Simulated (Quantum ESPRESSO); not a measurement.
# Bands by layer and vacuum level of bilayer T-SnBr2, part 7 of 8

How far below the vacuum do the levels of bilayer T-SnBr2 lie, and where along the normal do they sit?

Quantum ESPRESSO 7.5; DFT, PBEsol, plane waves, ultrasoft GBRV pseudopotentials, scalar-relativistic (the session's first sound run).

So far. Step 2 (The crystal that the slab is cut from): At this level the gap is 1.83 eV on the k-mesh of the self-consistent run, which can miss the band edges. Step 9 (With spin–orbit coupling): The path shows an indirect gap of 1.68 eV (valence top at K, conduction bottom at Γ). The least direct gap is 2.05 eV.

**10. Constant-energy maps: self-consistent run**

This step: DFT, PBEsol, plane waves, ultrasoft GBRV pseudopotentials, scalar-relativistic (Quantum ESPRESSO 7.5).

Analysers record intensity over the zone at fixed energy, so the same weights are taken on a square grid of wave vectors.

The input, scf.in:

```
&control
  calculation = 'scf'
  prefix = 'pes'
  outdir = './tmp'
  pseudo_dir = './pp'
  tprnfor = .true.
/
&system
  ibrav = 0
  nat = 6
  ntyp = 2
  ecutwfc = 40.0
  ecutrho = 200.0
  occupations = 'smearing'
  nbnd = 40
  smearing = 'fd'
  degauss = 0.00147
/
&electrons
  conv_thr = 3.6e-08
  mixing_beta = 0.3
  electron_maxstep = 120
  mixing_mode = 'local-TF'
/
ATOMIC_SPECIES
Br 79.9040 br_pbesol_v1.4.uspp.F.UPF
Sn 118.7100 sn_pbesol_v1.4.uspp.F.UPF
CELL_PARAMETERS angstrom
 4.329809940 0.000000000 0.000000000
 -2.164904970 3.749723650 0.000000000
 0.000000000 0.000000000 24.905508420
ATOMIC_POSITIONS crystal
Br 0.333333330 0.666666670 0.685465140
Sn 0.000000000 0.000000000 0.620422390
Br 0.666666670 0.333333330 0.555579300
Br 0.333333330 0.666666670 0.444420700
Sn 0.000000000 0.000000000 0.379577610
Br 0.666666670 0.333333330 0.314534860
K_POINTS automatic
6 6 1 0 0 0
```

The run is started by

```bash
$ OMP_NUM_THREADS=1 mpirun -n 4 pw.x -nk 4 -in scf.in > scf.out
```

Log:

```text
[banner, memory and clock lines left out]
Program PWSCF v.7.5 starts

          URL

     Message from routine setup:
     using ibrav=0 with symmetry is DISCOURAGED, use correct ibrav instead

     G-vector sticks info

     bravais-lattice index     =            0
     lattice parameter (alat)  =       8.1822  a.u.
     unit-cell volume          =    2728.7271 (a.u.)^3
     number of atoms/cell      =            6
     number of atomic types    =            2
     number of electrons       =        56.00
     number of Kohn-Sham states=           40
     kinetic-energy cutoff     =      40.0000  Ry
     charge density cutoff     =     200.0000  Ry
     scf convergence threshold =      3.6E-08
     mixing beta               =       0.3000
     number of iterations used =            8  local-TF  mixing
     Exchange-correlation= SLA  PW   PSX  PSC
                           (   1   4  10   8   0   0   0)

     celldm(1)=   8.182155  celldm(2)=   0.000000  celldm(3)=   0.000000
     celldm(4)=   0.000000  celldm(5)=   0.000000  celldm(6)=   0.000000

     crystal axes: (cart. coord. in units of alat)
               a(1) = (   1.000000   0.000000   0.000000 )
               a(2) = (  -0.500000   0.866025   0.000000 )
               a(3) = (   0.000000   0.000000   5.752102 )

     reciprocal axes: (cart. coord. in units 2 pi/alat)
               b(1) = (  1.000000  0.577351 -0.000000 )
               b(2) = (  0.000000  1.154701  0.000000 )
               b(3) = (  0.000000 -0.000000  0.173849 )

     PseudoPot. # 1 for Br read from file:
     ./pp/br_pbesol_v1.4.uspp.F.UPF
     Pseudo is Ultrasoft + core correction, Zval =  7.0
     Generated by new atomic code, or converted to UPF format
     Using radial grid of  879 points,  6 beta functions with:
                l(1) =   0
                l(2) =   0
                l(3) =   1
                l(4) =   1
                l(5) =   2
                l(6) =   2
     Q(r) pseudized with  8 coefficients,  rinner =    1.200   1.200   1.200
                                                       1.200   1.200

     PseudoPot. # 2 for Sn read from file:
     ./pp/sn_pbesol_v1.4.uspp.F.UPF
     Pseudo is Ultrasoft + core correction, Zval = 14.0
     Generated by new atomic code, or converted to UPF format
     Using radial grid of  891 points,  6 beta functions with:
                l(1) =   0
                l(2) =   0
                l(3) =   1
                l(4) =   1
                l(5) =   2
                l(6) =   2
     Q(r) pseudized with  8 coefficients,  rinner =    1.350   1.350   1.350
                                                       1.350   1.350

     atomic species   valence    mass     pseudopotential
     Br                7.00    79.90400     Br( 1.00)
     Sn               14.00   118.71000     Sn( 1.00)

     12 Sym. Ops., with inversion, found

   Cartesian axes

     site n.     atom                  positions (alat units)
         1        Br     tau(   1) = (  -0.0000000   0.5773500   3.9428654  )
         2        Sn     tau(   2) = (   0.0000000   0.0000000   3.5687329  )
         3        Br     tau(   3) = (   0.5000000   0.2886750   3.1957488  )
         4        Br     tau(   4) = (  -0.0000000   0.5773500   2.5563532  )
         5        Sn     tau(   5) = (   0.0000000   0.0000000   2.1833691  )
         6        Br     tau(   6) = (   0.5000000   0.2886750   1.8092366  )

     number of k points=     7  Fermi-Dirac smearing, width (Ry)=  0.0015
                       cart. coord. in units 2pi/alat
        k(    1) = (   0.0000000   0.0000000   0.0000000), wk =   0.0555556
        k(    2) = (   0.0000000   0.1924502   0.0000000), wk =   0.3333333
        k(    3) = (   0.0000000   0.3849004   0.0000000), wk =   0.3333333
        k(    4) = (   0.0000000  -0.5773505   0.0000000), wk =   0.1666667
        k(    5) = (   0.1666667   0.2886753   0.0000000), wk =   0.3333333
        k(    6) = (   0.1666667   0.4811254   0.0000000), wk =   0.6666667
        k(    7) = (   0.3333333   0.5773505   0.0000000), wk =   0.1111111

     Dense  grid:   130459 G-vectors     FFT dimensions: (  40,  40, 216)

     Smooth grid:    93489 G-vectors     FFT dimensions: (  36,  36, 192)

     Initial potential from superposition of free atoms

     starting charge      53.9998, renormalised to      56.0000

     negative rho (up, down):  2.513E-04 0.000E+00
     Starting wfcs are   34 randomized atomic wfcs +    6 random wfcs

     per-process dynamical memory:   103.1 Mb

     Self-consistent Calculation

     iteration #  1     ecut=    40.00 Ry     beta= 0.30
     Davidson diagonalization with overlap
     ethr =  1.00E-02,  avg # of iterations =  9.9

     Threshold (ethr) on eigenvalues was too large:
     Diagonalizing with lowered threshold

     Davidson diagonalization with overlap
     ethr =  9.44E-04,  avg # of iterations =  2.0

     negative rho (up, down):  2.168E-04 0.000E+00

     total energy              =    -480.35750380 Ry
     estimated scf accuracy    <       0.59653602 Ry

     iteration #  2     ecut=    40.00 Ry     beta= 0.30
     Davidson diagonalization with overlap
     ethr =  1.07E-03,  avg # of iterations =  1.3

     negative rho (up, down):  1.357E-03 0.000E+00

     total energy              =    -480.08475775 Ry
     estimated scf accuracy    <       0.40297637 Ry

     iteration #  3     ecut=    40.00 Ry     beta= 0.30
     Davidson diagonalization with overlap
     ethr =  7.20E-04,  avg # of iterations =  3.6

     negative rho (up, down):  2.130E-03 0.000E+00

     total energy              =    -480.17876585 Ry
     estimated scf accuracy    <       0.02460180 Ry

     iteration #  4     ecut=    40.00 Ry     beta= 0.30
     Davidson diagonalization with overlap
     c_bands:  1 eigenvalues not converged
     c_bands:  1 eigenvalues not converged
     ethr =  4.39E-05,  avg # of iterations = 18.0

     negative rho (up, down):  3.715E-03 0.000E+00

     total energy              =    -480.18256992 Ry
     estimated scf accuracy    <       0.00854324 Ry

     iteration #  5     ecut=    40.00 Ry     beta= 0.30
     Davidson diagonalization with overlap
     ethr =  1.53E-05,  avg # of iterations =  9.6

     negative rho (up, down):  4.395E-03 0.000E+00

     total energy              =    -480.18578909 Ry
     estimated scf accuracy    <       0.00078366 Ry

     iteration #  6     ecut=    40.00 Ry     beta= 0.30
     Davidson diagonalization with overlap
     ethr =  1.40E-06,  avg # of iterations = 14.3

     negative rho (up, down):  4.833E-03 0.000E+00

     total energy              =    -480.18502758 Ry
     estimated scf accuracy    <       0.00227460 Ry

     iteration #  7     ecut=    40.00 Ry     beta= 0.30
     Davidson diagonalization with overlap
     ethr =  1.40E-06,  avg # of iterations =  3.0

     negative rho (up, down):  4.646E-03 0.000E+00

     total energy              =    -480.18560271 Ry
     estimated scf accuracy    <       0.00011972 Ry

     iteration #  8     ecut=    40.00 Ry     beta= 0.30
     Davidson diagonalization with overlap
     ethr =  2.14E-07,  avg # of iterations =  4.3

     negative rho (up, down):  3.036E-03 0.000E+00

     total energy              =    -480.18568670 Ry
     estimated scf accuracy    <       0.00010223 Ry

     iteration #  9     ecut=    40.00 Ry     beta= 0.30
     Davidson diagonalization with overlap
     ethr =  1.83E-07,  avg # of iterations =  6.7

     negative rho (up, down):  2.569E-03 0.000E+00

     total energy              =    -480.18550910 Ry
     estimated scf accuracy    <       0.00041208 Ry

     iteration # 10     ecut=    40.00 Ry     beta= 0.30
     Davidson diagonalization with overlap
     ethr =  1.83E-07,  avg # of iterations =  8.3

     negative rho (up, down):  1.600E-03 0.000E+00

     total energy              =    -480.18555546 Ry
     estimated scf accuracy    <       0.00003927 Ry

     iteration # 11     ecut=    40.00 Ry     beta= 0.30
     Davidson diagonalization with overlap
     c_bands:  1 eigenvalues not converged
     ethr =  7.01E-08,  avg # of iterations =  9.1

     negative rho (up, down):  5.681E-04 0.000E+00

     total energy              =    -480.18553744 Ry
     estimated scf accuracy    <       0.00003015 Ry

     iteration # 12     ecut=    40.00 Ry     beta= 0.30
     Davidson diagonalization with overlap
     ethr =  5.38E-08,  avg # of iterations = 11.1

     negative rho (up, down):  2.234E-04 0.000E+00

     total energy              =    -480.18553425 Ry
     estimated scf accuracy    <       0.00001142 Ry

     iteration # 13     ecut=    40.00 Ry     beta= 0.30
     Davidson diagonalization with overlap
     ethr =  2.04E-08,  avg # of iterations =  5.0

     negative rho (up, down):  1.361E-04 0.000E+00

     total energy              =    -480.18553463 Ry
     estimated scf accuracy    <       0.00000254 Ry

     iteration # 14     ecut=    40.00 Ry     beta= 0.30
     Davidson diagonalization with overlap
     ethr =  4.53E-09,  avg # of iterations =  3.6

     negative rho (up, down):  1.220E-04 0.000E+00

     total energy              =    -480.18553436 Ry
     estimated scf accuracy    <       0.00000148 Ry

     iteration # 15     ecut=    40.00 Ry     beta= 0.30
     Davidson diagonalization with overlap
     ethr =  2.64E-09,  avg # of iterations =  3.7

     negative rho (up, down):  1.216E-04 0.000E+00

     total energy              =    -480.18553477 Ry
     estimated scf accuracy    <       0.00000013 Ry

     iteration # 16     ecut=    40.00 Ry     beta= 0.30
     Davidson diagonalization with overlap
     ethr =  2.40E-10,  avg # of iterations =  6.3

     negative rho (up, down):  9.938E-05 0.000E+00

     End of self-consistent calculation

          k = 0.0000 0.0000 0.0000 ( 11633 PWs)   bands (ev):

   -21.9839 -21.9838 -21.9789 -21.9788 -21.9788 -21.9788 -21.9703 -21.9703
   -21.9703 -21.9703 -15.8299 -15.6877 -15.4152 -15.2906  -7.3695  -7.2492
    -3.4674  -3.3073  -3.3073  -3.1719  -3.1719  -3.1003  -3.1003  -3.0162
    -3.0162  -2.8341  -2.2552  -1.6051   0.5122   0.6906   2.0851   2.0851
     2.2225   2.2225   4.4637   4.5879   5.3119   6.0933   6.2737   6.6390

          k = 0.0000 0.1925 0.0000 ( 11646 PWs)   bands (ev):

   -21.9840 -21.9839 -21.9818 -21.9818 -21.9786 -21.9786 -21.9705 -21.9705
   -21.9678 -21.9678 -15.7474 -15.6168 -15.3699 -15.2613  -7.4265  -7.3746
    -4.1891  -3.8673  -3.6311  -3.5986  -3.4851  -3.4145  -3.1644  -3.0498
    -2.9025  -2.7115  -1.6906  -1.5399   1.1109   1.2899   1.9676   2.2433
     2.3370   2.4894   4.7725   4.8808   5.4938   5.6285   5.8517   6.4537

          k = 0.0000 0.3849 0.0000 ( 11660 PWs)   bands (ev):

   -21.9934 -21.9933 -21.9795 -21.9795 -21.9789 -21.9789 -21.9700 -21.9700
   -21.9619 -21.9619 -15.5542 -15.4583 -15.2862 -15.2214  -7.6752  -7.6190
    -5.0085  -4.6622  -4.0591  -4.0339  -3.8671  -3.6641  -3.1191  -3.1148
    -2.9062  -2.8653  -1.8276  -1.5021   1.3808   1.6737   2.7115   2.8022
     2.9016   3.0323   4.6193   5.1278   5.5662   5.6115   6.3644   6.5253

          k = 0.0000-0.5774 0.0000 ( 11686 PWs)   bands (ev):

   -21.9981 -21.9980 -21.9793 -21.9792 -21.9790 -21.9790 -21.9690 -21.9690
[...]
k = 0.1667 0.2887 0.0000 ( 11646 PWs)   bands (ev):

[...]
k = 0.1667 0.4811 0.0000 ( 11672 PWs)   bands (ev):

[...]
-5.1203  -4.7951  -4.5876  -4.3935  -4.0449  -3.9067  -3.3728  -3.1963
    -2.9243  -2.8389  -1.5916  -1.4691   1.9868   2.1283   2.6695   2.8042
     3.0384   3.2639   4.8089   5.4068   6.1202   6.2850   6.3871   6.9142

          k = 0.3333 0.5774 0.0000 ( 11700 PWs)   bands (ev):

   -21.9889 -21.9889 -21.9887 -21.9887 -21.9760 -21.9760 -21.9655 -21.9655
   -21.9654 -21.9654 -15.3135 -15.3135 -15.2598 -15.2598  -7.8281  -7.7756
    -4.9629  -4.9629  -4.6379  -4.6379  -4.5028  -4.2209  -3.3321  -3.3321
    -2.8450  -2.8450  -1.5709  -1.2179   2.4559   2.4559   2.8738   2.8738
     3.0411   3.1850   5.5663   6.2503   6.2503   6.4118   6.6029   6.6030

     the Fermi energy is    -0.1311 ev

!    total energy              =    -480.18553491 Ry
     estimated scf accuracy    <          9.3E-09 Ry
     smearing contrib. (-TS)   =      -0.00000000 Ry
     internal energy E=F+TS    =    -480.18553491 Ry

     The total energy is F=E-TS. E is the sum of the following terms:
     one-electron contribution =   -1788.19880663 Ry
     hartree contribution      =     910.86936171 Ry
     xc contribution           =    -163.60617350 Ry
     ewald contribution        =     560.75008350 Ry

     convergence has been achieved in  16 iterations

     negative rho (up, down):  9.938E-05 0.000E+00

     Forces acting on atoms (cartesian axes, Ry/au):

     atom    1 type  1   force =     0.00000000    0.00000000    0.00183726
     atom    2 type  2   force =     0.00000000   -0.00000000    0.00153751
     atom    3 type  1   force =     0.00000000    0.00000000    0.00044018
     atom    4 type  1   force =    -0.00000000   -0.00000000   -0.00044018
     atom    5 type  2   force =     0.00000000    0.00000000   -0.00153751
     atom    6 type  1   force =     0.00000000    0.00000000   -0.00183726

     Total force =     0.003445     Total SCF correction =     0.000204

     XML data file, charge density, pseudopotentials, collected wavefunctions

                                        0.00s GPU  (     292 calls)
```

The job ended after 40 s (4 MPI ranks of AMD EPYC 9R14 (Zen 4), shared host).

This step gave:

| Quantity | Value |
| --- | --- |
| free energy | -6533.2570 eV |
| Fermi energy | -0.1311 eV |
| gap on the k-mesh | 1.730 eV |

[end of part 7 of 8]

[Logs are printed without paths, hosts, clocks, repeated set-up lines and the standing remarks that a program may print on its own settings, such as how far it seeks lower states.]

[Hosts, paths, dates, database ids (printed as entryN), source tags and the programs' standing remarks are cut or masked in the printed files.]

[Maps of the electrostatic potential energy from the unnamed code leave out the sawtooth potential of an applied field or a dipole correction, so their vacuum need not be flat; work functions include it.]
